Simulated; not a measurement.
# The vacancy V_O in SrO (Fm-3m) at charge +2

Wanted: the geometry of V_O at charge +2 in SrO (Fm-3m), and the states that it brings. We take a cell of 64 host atoms with 1 O taken out.

Main program and level: unnamed code; plane-wave PAW DFT, r2SCAN; relaxation and single points of a defect supercell at fixed charge in a uniform background.

## (1) Set-up

The cell holds 63 atoms: 32 Sr and 31 O. Its edges and angles: a = 10.321 Å, b = 10.321 Å, c = 10.321 Å, α = 90.0°, β = 90.0°, γ = 90.0°. It derives from SrO (space group Fm-3m). Nearest the centre at fractional (0.500, 0.500, 0.500): Sr27 at 2.58 Å, Sr59 at 2.58 Å, Sr58 at 2.58 Å, Sr57 at 2.58 Å, Sr49 at 2.58 Å, Sr42 at 2.58 Å, O23 at 3.65 Å, O16 at 3.65 Å. The cell carries charge +2.

Coordinates:

```xyz
63
Lattice="10.3205 0.0000 0.0000 0.0000 10.3205 0.0000 0.0000 0.0000 10.3205" Properties=species:S:1:pos:R:3 pbc="T T T"
Sr    0.0000    0.0000    2.5801
Sr    0.0000    2.5801    0.0000
Sr    2.5801    0.0000    0.0000
Sr    2.5801    2.5801    2.5801
O     0.0000    0.0000    0.0000
O     0.0000    2.5801    2.5801
O     2.5801    0.0000    2.5801
O     2.5801    2.5801    0.0000
Sr    0.0000    0.0000    7.7404
Sr    0.0000    2.5801    5.1603
Sr    2.5801    0.0000    5.1603
Sr    2.5801    2.5801    7.7404
O     0.0000    0.0000    5.1603
O     0.0000    2.5801    7.7404
O     2.5801    0.0000    7.7404
O     2.5801    2.5801    5.1603
Sr    0.0000    5.1603    2.5801
Sr    0.0000    7.7404    0.0000
Sr    2.5801    5.1603    0.0000
Sr    2.5801    7.7404    2.5801
O     0.0000    5.1603    0.0000
O     0.0000    7.7404    2.5801
O     2.5801    5.1603    2.5801
O     2.5801    7.7404    0.0000
Sr    0.0000    5.1603    7.7404
Sr    0.0000    7.7404    5.1603
Sr    2.5801    5.1603    5.1603
Sr    2.5801    7.7404    7.7404
O     0.0000    5.1603    5.1603
O     0.0000    7.7404    7.7404
O     2.5801    5.1603    7.7404
O     2.5801    7.7404    5.1603
Sr    5.1603    0.0000    2.5801
Sr    5.1603    2.5801    0.0000
Sr    7.7404    0.0000    0.0000
Sr    7.7404    2.5801    2.5801
O     5.1603    0.0000    0.0000
O     5.1603    2.5801    2.5801
O     7.7404    0.0000    2.5801
O     7.7404    2.5801    0.0000
Sr    5.1603    0.0000    7.7404
Sr    5.1603    2.5801    5.1603
Sr    7.7404    0.0000    5.1603
Sr    7.7404    2.5801    7.7404
O     5.1603    0.0000    5.1603
O     5.1603    2.5801    7.7404
O     7.7404    0.0000    7.7404
O     7.7404    2.5801    5.1603
Sr    5.1603    5.1603    2.5801
Sr    5.1603    7.7404    0.0000
Sr    7.7404    5.1603    0.0000
Sr    7.7404    7.7404    2.5801
O     5.1603    5.1603    0.0000
O     5.1603    7.7404    2.5801
O     7.7404    5.1603    2.5801
O     7.7404    7.7404    0.0000
Sr    5.1603    5.1603    7.7404
Sr    5.1603    7.7404    5.1603
Sr    7.7404    5.1603    5.1603
Sr    7.7404    7.7404    7.7404
O     5.1603    7.7404    7.7404
O     7.7404    5.1603    7.7404
O     7.7404    7.7404    5.1603
```

The host's dielectric constants go in as inputs: 3.86 for the electrons alone, 21.43 with the ions, computed on the host (DFPT, PBEsol, on the r2SCAN cell), and a cell off the functional's own equilibrium shifts the ionic part.

The cell's shortest repeat is 10.3 Å.

## (2) Relaxing the atoms, r2SCAN

Each atom starts 0.05 Å or so off its site in a random direction: a symmetric start keeps its symmetry, and would miss off-centre moves and Jahn–Teller distortions. Forces are taken at one point at (¼, ¼, ¼). The cell holds 2 electrons fewer than the neutral one, with a uniform background that keeps it neutral on the whole.

Contents of qp2.relax/input.yaml:

```yaml
crystal:
  lattice:
    - [5.16027195, 0.0, 0.0]
    - [0.0, 5.16027195, 0.0]
    - [0.0, 0.0, 5.16027195]
  atoms:
    - { symbol: Sr, position: [0.0, 0.0, 0.5] }
    - { symbol: Sr, position: [0.0, 0.5, 0.0] }
    - { symbol: Sr, position: [0.5, 0.0, 0.0] }
    - { symbol: Sr, position: [0.5, 0.5, 0.5] }
    - { symbol: O, position: [0.0, 0.0, 0.0] }
    - { symbol: O, position: [0.0, 0.5, 0.5] }
    - { symbol: O, position: [0.5, 0.0, 0.5] }
    - { symbol: O, position: [0.5, 0.5, 0.0] }
  supercell: [2, 2, 2]
  defects: [{ vacancy: 60 }]
total_charge: 2
basis:
  ecutwfc: 500
  xc_grid: 2
hamiltonian:
  xc: r2scan
  pseudopotentials: { kind: paw, paw: { folder: soft_1 } }
kpoints:
  mp_grid: { grid: [1, 1, 1], shift: [0.25, 0.25, 0.25] }
scf:
  occupations: { method: fixed }
  max_iter: 60
output:
  forces: true
  charged_corrections: { epsilon: 3.86, static_epsilon: 21.43 }
relax:
  f_tol: 0.02
  max_steps: 80
  random_displacement: { amplitude: 0.05, seed: 4727 }
checkpoint:
  write: "../qp2.relax.run"
  compress: false
  write_wavefunctions: true
  write_every: 100000
```

Command:

```
$ dft run input.yaml --threads 4 --pin off --max-ram 15073MiB --backend cpu --events-out ev --progress --plain --runs-dir out
```

Numbers of over 12 decimals in the logs are rounded to 6 here.

Log:

```text
[... repeated set-up lines and file paths are left out, and long positions are rounded to six places ...]
Engine: dft, aarch64-unknown-linux-gnu
Pseudopotentials: kind: paw
Pseudopotential: Sr, paw, valence charge 10, recommended cutoff 500 eV (meta_gga), soft_1/Sr.paw
Pseudopotential: O, paw, valence charge 6, recommended cutoff 500 eV (meta_gga), soft_1/O.paw
Functional definition: r2SCAN
  parameter k0 = 0.174
  parameter k1 = 0.065
  parameter a1 = 4.9479
  exchange = r2scan_x(k0 = k0, k1 = k1, a1 = a1)
  correlation = r2scan_c
Crystal: 63 atoms, lattice volume = 1099.279 Å³
Basis set: ecut = 500 eV, 28017 PW (Γ), exchange–correlation on 160×160×160 points (8 copies of the dense FFT grid, shifted against one another)
Bands: 315, of which v1, the nominal top of the filled ones, is band 252 counted from 1 (251 counted from 0)
Symmetry: 1 space group operations
k-points: 1
Non-local potential: Sr, projectors of the file, l = 0: 3, l = 1: 2, l = 2: 2
Non-local potential: O, projectors of the file, l = 0: 2, l = 1: 2, l = 2: 1
PAW form: soft (Blöchl's): semilocal exchange-correlation on the pseudo side does not see the compensation charge
PAW frozen core: Sr, regenerated for the run's functional (the file was generated under x = pbe(κ = 0.804, μ = 0.219515), c = pbe(β = 0.066725))
PAW frozen core: O, regenerated for the run's functional (the file was generated under x = pbe(κ = 0.804, μ = 0.219515), c = pbe(β = 0.066725))
PAW one-centre angular grid: Sr, 302 points (default); XC on 160 Gauss nodes
PAW one-centre angular grid: O, 302 points (default); XC on 160 Gauss nodes
Initial density: superposition of atomic densities (chi_scale 0.1, normalization cell, long waves kept (reshape's long-wave potential 0.39 eV rms))
Initial wavefunctions: pseudopotential atomic-orbital guess
Functional: x = r2scan, c = r2scan; τ floored in thin density (d = 2e-4 eV/Å³)
SCF iter   1: F=—  HF=-131512.265754 eV  |F-HF|=—  |Δ(HF+E_count)|=         —  Δρ=7.18e-2  dr2=4.68e1  dr2_τ=2.21e0  ethr=3.10e-3  ⟨swp⟩=7.0  Hψ=1112  notcnv=0  defer=59
preconditioner: auto → Resta (q_TF=auto, 2.396 Å⁻¹)  ε∞=3.2  [insulator: Δε(μ)=0.462 eV  Ē_g=15.664 eV  n_scr=250 (ndim 8)  ℏωp=23.5 eV  f_vac=0.000  ε∞_Penn≈3.2]
SCF iter   2: F=—  HF=-131510.981098 eV  |F-HF|=—  |Δ(HF+E_count)|=    1.28e0  Δρ=3.08e-2  dr2=1.42e1  dr2_τ=1.54e0  ethr=3.10e-3  ⟨swp⟩=3.0  Hψ=630  notcnv=0  defer=59
SCF iter   3: F=—  HF=-131510.255118 eV  |F-HF|=—  |Δ(HF+E_count)|=   7.26e-1  Δρ=1.64e-2  dr2=3.38e0  dr2_τ=1.86e-1  ethr=2.82e-3  ⟨swp⟩=3.0  Hψ=479  notcnv=0  defer=59
SCF iter   4: F=—  HF=-131511.158001 eV  |F-HF|=—  |Δ(HF+E_count)|=   9.03e-1  Δρ=6.23e-3  dr2=4.12e-1  dr2_τ=3.72e-2  ethr=6.71e-4  ⟨swp⟩=4.0  Hψ=465  notcnv=0  defer=61
SCF iter   5: F=—  HF=-131511.185643 eV  |F-HF|=—  |Δ(HF+E_count)|=   2.76e-2  Δρ=3.71e-3  dr2=1.48e-1  dr2_τ=1.59e-2  ethr=8.18e-5  ⟨swp⟩=3.0  Hψ=559  notcnv=0  defer=61
SCF iter   6: F=—  HF=-131511.166833 eV  |F-HF|=—  |Δ(HF+E_count)|=   1.88e-2  Δρ=5.82e-4  dr2=3.14e-3  dr2_τ=3.19e-4  ethr=2.94e-5  ⟨swp⟩=3.0  Hψ=478  notcnv=0  defer=61
SCF iter   7: F=—  HF=-131511.165399 eV  |F-HF|=—  |Δ(HF+E_count)|=   1.43e-3  Δρ=4.35e-4  dr2=1.93e-3  dr2_τ=1.86e-4  ethr=6.23e-7  ⟨swp⟩=3.0  Hψ=483  notcnv=0  defer=61
SCF iter   8: F=—  HF=-131511.165225 eV  |F-HF|=—  |Δ(HF+E_count)|=   1.74e-4  Δρ=9.73e-5  dr2=1.29e-4  dr2_τ=1.22e-5  ethr=3.83e-7  ⟨swp⟩=2.0  Hψ=479  notcnv=0  defer=61
SCF iter   9: F=—  HF=-131511.165271 eV  |F-HF|=—  |Δ(HF+E_count)|=   4.58e-5  Δρ=4.91e-5  dr2=2.97e-5  dr2_τ=2.41e-6  ethr=2.57e-8  ⟨swp⟩=2.0  Hψ=479  notcnv=0  defer=61
SCF iter  10: F=-131511.165269 eV  HF=-131511.165274 eV  |F-HF|=4.65e-6  |Δ(HF+E_count)|=   2.72e-6  Δρ=2.83e-5  dr2=8.99e-6  dr2_τ=9.29e-7  ethr=1.98e-9  ⟨swp⟩=5.0  Hψ=1149  notcnv=0
SCF 1 converged in 10 iterations: F = -131511.165269 eV  dr2 = 8.99e-6
  greatest PAW one-centre occupation: 0.989 electrons in one spin orbital (limit 2), on the Sr atom at site 11 (counted from 0), in its partial waves of l = 0
relax step   1: F+E_penalty+E_count = -131511.16526893 eV  Δ(F+E_penalty+E_count) = +0.000e0 eV  max|allowed force component| = 2.335e0 eV/Å  Δτ_max = 0.0000 Å  (10 SCF iters, dr2 threshold 1.00e-5 eV, accepted)
[... the SCF cycles and remarks between the steps are left out from here to the last step ...]
relax step   2: F+E_penalty+E_count = -131513.34612491 eV  Δ(F+E_penalty+E_count) = -2.181e0 eV  max|allowed force component| = 3.351e-1 eV/Å  Δτ_max = 0.1982 Å  (7 SCF iters, dr2 threshold 1.00e-4 eV, accepted)
relax step   3: F+E_penalty+E_count = -131513.55403172 eV  Δ(F+E_penalty+E_count) = -2.079e-1 eV  max|allowed force component| = 1.044e-1 eV/Å  Δτ_max = 0.0623 Å  (7 SCF iters, dr2 threshold 7.02e-6 eV, accepted)
relax step   4: F+E_penalty+E_count = -131513.55879437 eV  Δ(F+E_penalty+E_count) = -4.763e-3 eV  max|allowed force component| = 3.505e-3 eV/Å  Δτ_max = 0.0115 Å  (6 SCF iters, dr2 threshold 6.81e-7 eV, accepted)
iter 1 solved again at ethr=8.96e-11 eV; its pass at ethr=3.10e-3 eV (dr2=4.52e-7 eV) is discarded
SCF iter   1: F=—  HF=-131513.558795 eV  |F-HF|=—  |Δ(HF+E_count)|=         —  Δρ=6.73e-6  dr2=4.57e-7  dr2_τ=4.56e-8  ethr=8.96e-11  ⟨swp⟩=1.0  Hψ=821  notcnv=0  defer=59
SCF iter   2: F=-131513.558795 eV  HF=-131513.558795 eV  |F-HF|=7.28e-9  |Δ(HF+E_count)|=   3.25e-8  Δρ=2.60e-6  dr2=8.39e-8  dr2_τ=1.39e-8  ethr=1.98e-11  ⟨swp⟩=3.0  Hψ=1140  notcnv=0
SCF 5 converged in 2 iterations: F = -131513.558795 eV  dr2 = 8.39e-8
relax step   5: F+E_penalty+E_count = -131513.55879457 eV  Δ(F+E_penalty+E_count) = -2.009e-7 eV  max|allowed force component| = 3.542e-3 eV/Å  Δτ_max = 0.0000 Å  (2 SCF iters, accepted)
NSCF: frozen V_eff on 1 k-points
the band table was solved once a step of the walk had ended and its energy, with any forces and stress, was formed, with the checks that follow a solve (1584 applications of the Hamiltonian). They found nothing against the state; [...]
iter 1 solved again at ethr=1.72e-11 eV; its pass at ethr=3.10e-3 eV (dr2=8.65e-8 eV) is discarded
SCF iter   1: F=—  HF=-131513.558795 eV  |F-HF|=—  |Δ(HF+E_count)|=         —  Δρ=2.61e-6  dr2=8.42e-8  dr2_τ=1.39e-8  ethr=1.72e-11  ⟨swp⟩=1.0  Hψ=877  notcnv=0
SCF iter   2: F=-131513.558795 eV  HF=-131513.558795 eV  |F-HF|=5.03e-9  |Δ(HF+E_count)|=   5.97e-9  Δρ=1.29e-6  dr2=2.78e-8  dr2_τ=1.56e-9  ethr=1.67e-11  ⟨swp⟩=4.0  Hψ=884  notcnv=0
SCF 6 converged in 2 iterations: F = -131513.558795 eV  dr2 = 2.78e-8
NSCF: frozen V_eff on 1 k-points
the band table was solved once a step of the walk had ended and its energy, with any forces and stress, was formed, with the checks that follow a solve (1029 applications of the Hamiltonian). They found nothing against the state; [...]
SCF converged after 2 iterations
Free energy (F): -131513.558795 eV
Harris-Foulkes:  -131513.558795 eV  (|F-HF|=5.03e-9)
Internal energy: -131513.558795 eV  (E = F + TS)
E sigma→0 (E₀):  -131513.558795 eV
Fermi energy:    7.408837 eV
--- Per-component energies (eV) ---
  E_band       = -2301.184994
  E_kinetic    = 12783.038290
  E_local      = -28786.162224  (includes V_loc(G=0)·N_el)
  E_nonlocal   = 9037.733876
  E_hartree    = 7817.383936
  E_xc         = -7529.174652
  E_vxc        = -8697.971535  (∫ρ·V_xc dr)
  E_paw        = -91875.246112  (= ΣΔE_a)
  E_vpaw       = -2771.037320  (= ΣTr[D̂ρ^β])
  E_aug_tail   = 0.008507  (compensation charges beyond the density's cutoff)
  E_vtau       = 498.436663  (kinetic-family band-sum trace: ∫τ·v_τ [+ j·A + Jᵃ·Aᵃ] dr)
  E_ewald      = -32955.477083
  E_core_change = -5.663333  (= ΣΔE_core)
  E_smearing   = -0.000000  (= −TS)
  E_closure    = -0.000000  (closes the sum)
  E_deformation_potential = 36.983565  (in the stress; not in F)
  Σ components = -131513.558795   (vs F -131513.558795, Δ=0.00e0)
--- Forces (eV/Å), atoms counted from 1 ---
  atom   1  Sr     0.00008497     0.00013824     0.00013187
  atom   2  Sr     0.00019052     0.00151061    -0.00025553
  [... 13 atoms left out ...]
  atom  16  O      0.00240173     0.00304197     0.00018487
  [... 6 atoms left out ...]
  atom  23  O      0.00163384     0.00033085     0.00208579
  [... 3 atoms left out ...]
  atom  27  Sr     0.00031148     0.00000746    -0.00040819
  [... 14 atoms left out ...]
  atom  42  Sr    -0.00048247    -0.00021912    -0.00079000
  [... 3 atoms left out ...]
  atom  46  O     -0.00162041     0.00188585    -0.00257507
  [... 1 atom left out ...]
  atom  48  O     -0.00185952     0.00261269     0.00012956
  atom  49  Sr     0.00007726     0.00012740    -0.00058195
  [... 7 atoms left out ...]
  atom  57  Sr    -0.00027120     0.00005837    -0.00044894
  atom  58  Sr     0.00013797     0.00128484     0.00009124
  atom  59  Sr    -0.00034732    -0.00063633    -0.00049118
  [... 4 atoms left out ...]
  max |Σ_I F_I| component: 2.92e-2 eV/Å
--- Charged-cell corrections in eV (Makov–Payne, q = +2.000 e, ε = 21.430) ---
  F (periodic)     = -131513.558795  (uncorrected; the corrections below are reported, never added to it)
  E_corr1          = +0.369455  (monopole, q²α_M/2εL)
  F Makov-Payne    = -131513.189339  (F + E_corr1; no measured alignment; for a localised charge, not one spread in a band: unchecked)
  no potential alignment in this run, which stands beside a crystal: run the host's input off dft write-host-input, and read the two finished runs by dft place-levels (neither reads a slab, a wire or a sheet, whose cell leaves a vacuum)
--- Band table (eV) ---
  k-point 0: bands = ["-26.0881", "-26.0670", "-26.0667", "-26.0642", [... 307 left out ...] "15.5107", "15.5109", "15.5498", "15.5567"]
--- Relaxed structure (5 steps of the walk, 5 accepted, 0 SCFs on fresh bases) ---
  F+E_penalty+E_count = -131513.55879457 eV   max|allowed force component| = 3.542e-3 eV/Å
  atoms:
    - { symbol: Sr, position: [-0.000618, 0.000471, 0.247946] }
    - { symbol: Sr, position: [-0.000622, 0.248686, -0.000246] }
    [... 13 atoms left out ...]
    - { symbol: O, position: [0.253678, 0.254612, 0.499760] }
    [... 6 atoms left out ...]
    - { symbol: O, position: [0.253707, 0.500487, 0.254008] }
    [... 3 atoms left out ...]
    - { symbol: Sr, position: [0.230327, 0.500433, 0.499804] }
    [... 14 atoms left out ...]
    - { symbol: Sr, position: [0.499468, 0.231227, 0.499821] }
    [... 3 atoms left out ...]
    - { symbol: O, position: [0.499415, 0.254599, 0.745603] }
    [... 1 atom left out ...]
    - { symbol: O, position: [0.745249, 0.254597, 0.499738] }
    - { symbol: Sr, position: [0.499477, 0.500463, 0.230642] }
    [... 7 atoms left out ...]
    - { symbol: Sr, position: [0.499425, 0.500375, 0.768952] }
    - { symbol: Sr, position: [0.499399, 0.769521, 0.499725] }
    - { symbol: Sr, position: [0.768658, 0.500394, 0.499735] }
    [... 4 atoms left out ...]
```

It took 2.2 min on 4 threads of Arm Neoverse V2, shared host; peak memory 2.8 GiB; 8.5 min of CPU time.

The steps of the relaxation:

```csv
step,energy less that of the first step (eV),largest force component (eV/Å)
1,0.0000,2.3348
2,-2.1809,0.3351
3,-2.3888,0.1044
4,-2.3935,0.0035
5,-2.3935,0.0035
```

The atoms that moved most (Å, from the sites as typed, ahead of the random displacement, the mean shift of all atoms taken out):

```csv
atom,dx,dy,dz,length
Sr59,0.199,0.000,0.000,0.199
Sr42,0.001,-0.198,0.001,0.198
Sr57,0.000,-0.001,0.198,0.198
Sr49,0.001,0.000,-0.197,0.197
Sr27,-0.197,0.000,0.001,0.197
Sr58,0.000,0.197,0.000,0.197
O23,0.044,0.001,0.044,0.062
O38,0.000,0.044,0.044,0.062
```

The largest force component ends at 0.0035 eV/Å, within the tolerance of 0.02 eV/Å. The energy fell by 2.39 eV, counted from the randomly displaced start.

Neighbours of the ideal centre at the end:

```csv
atom,distance (Å)
Sr59,2.773
Sr42,2.774
Sr57,2.776
Sr49,2.780
Sr58,2.782
Sr27,2.783
O48,3.581
O62,3.582
O46,3.583
O38,3.585
O55,3.586
O63,3.586
O61,3.588
O16,3.588
O31,3.590
O54,3.593
```

(Continued in part 2 of 2.)

[Logs are printed without paths, hosts, clocks, repeated set-up lines and the standing remarks that a program may print on its own settings, such as how far it seeks lower states.]

[Hosts, paths, dates, database ids (printed as entryN), source tags and the programs' standing remarks are cut or masked in the printed files.]

[A defect's name tells the site on which it was built; relaxed atoms can leave that site.]

[For some hosts the program warned that the k-mesh of the response run may be too coarse for force constants and the static dielectric constant; such warnings are not shown here.]
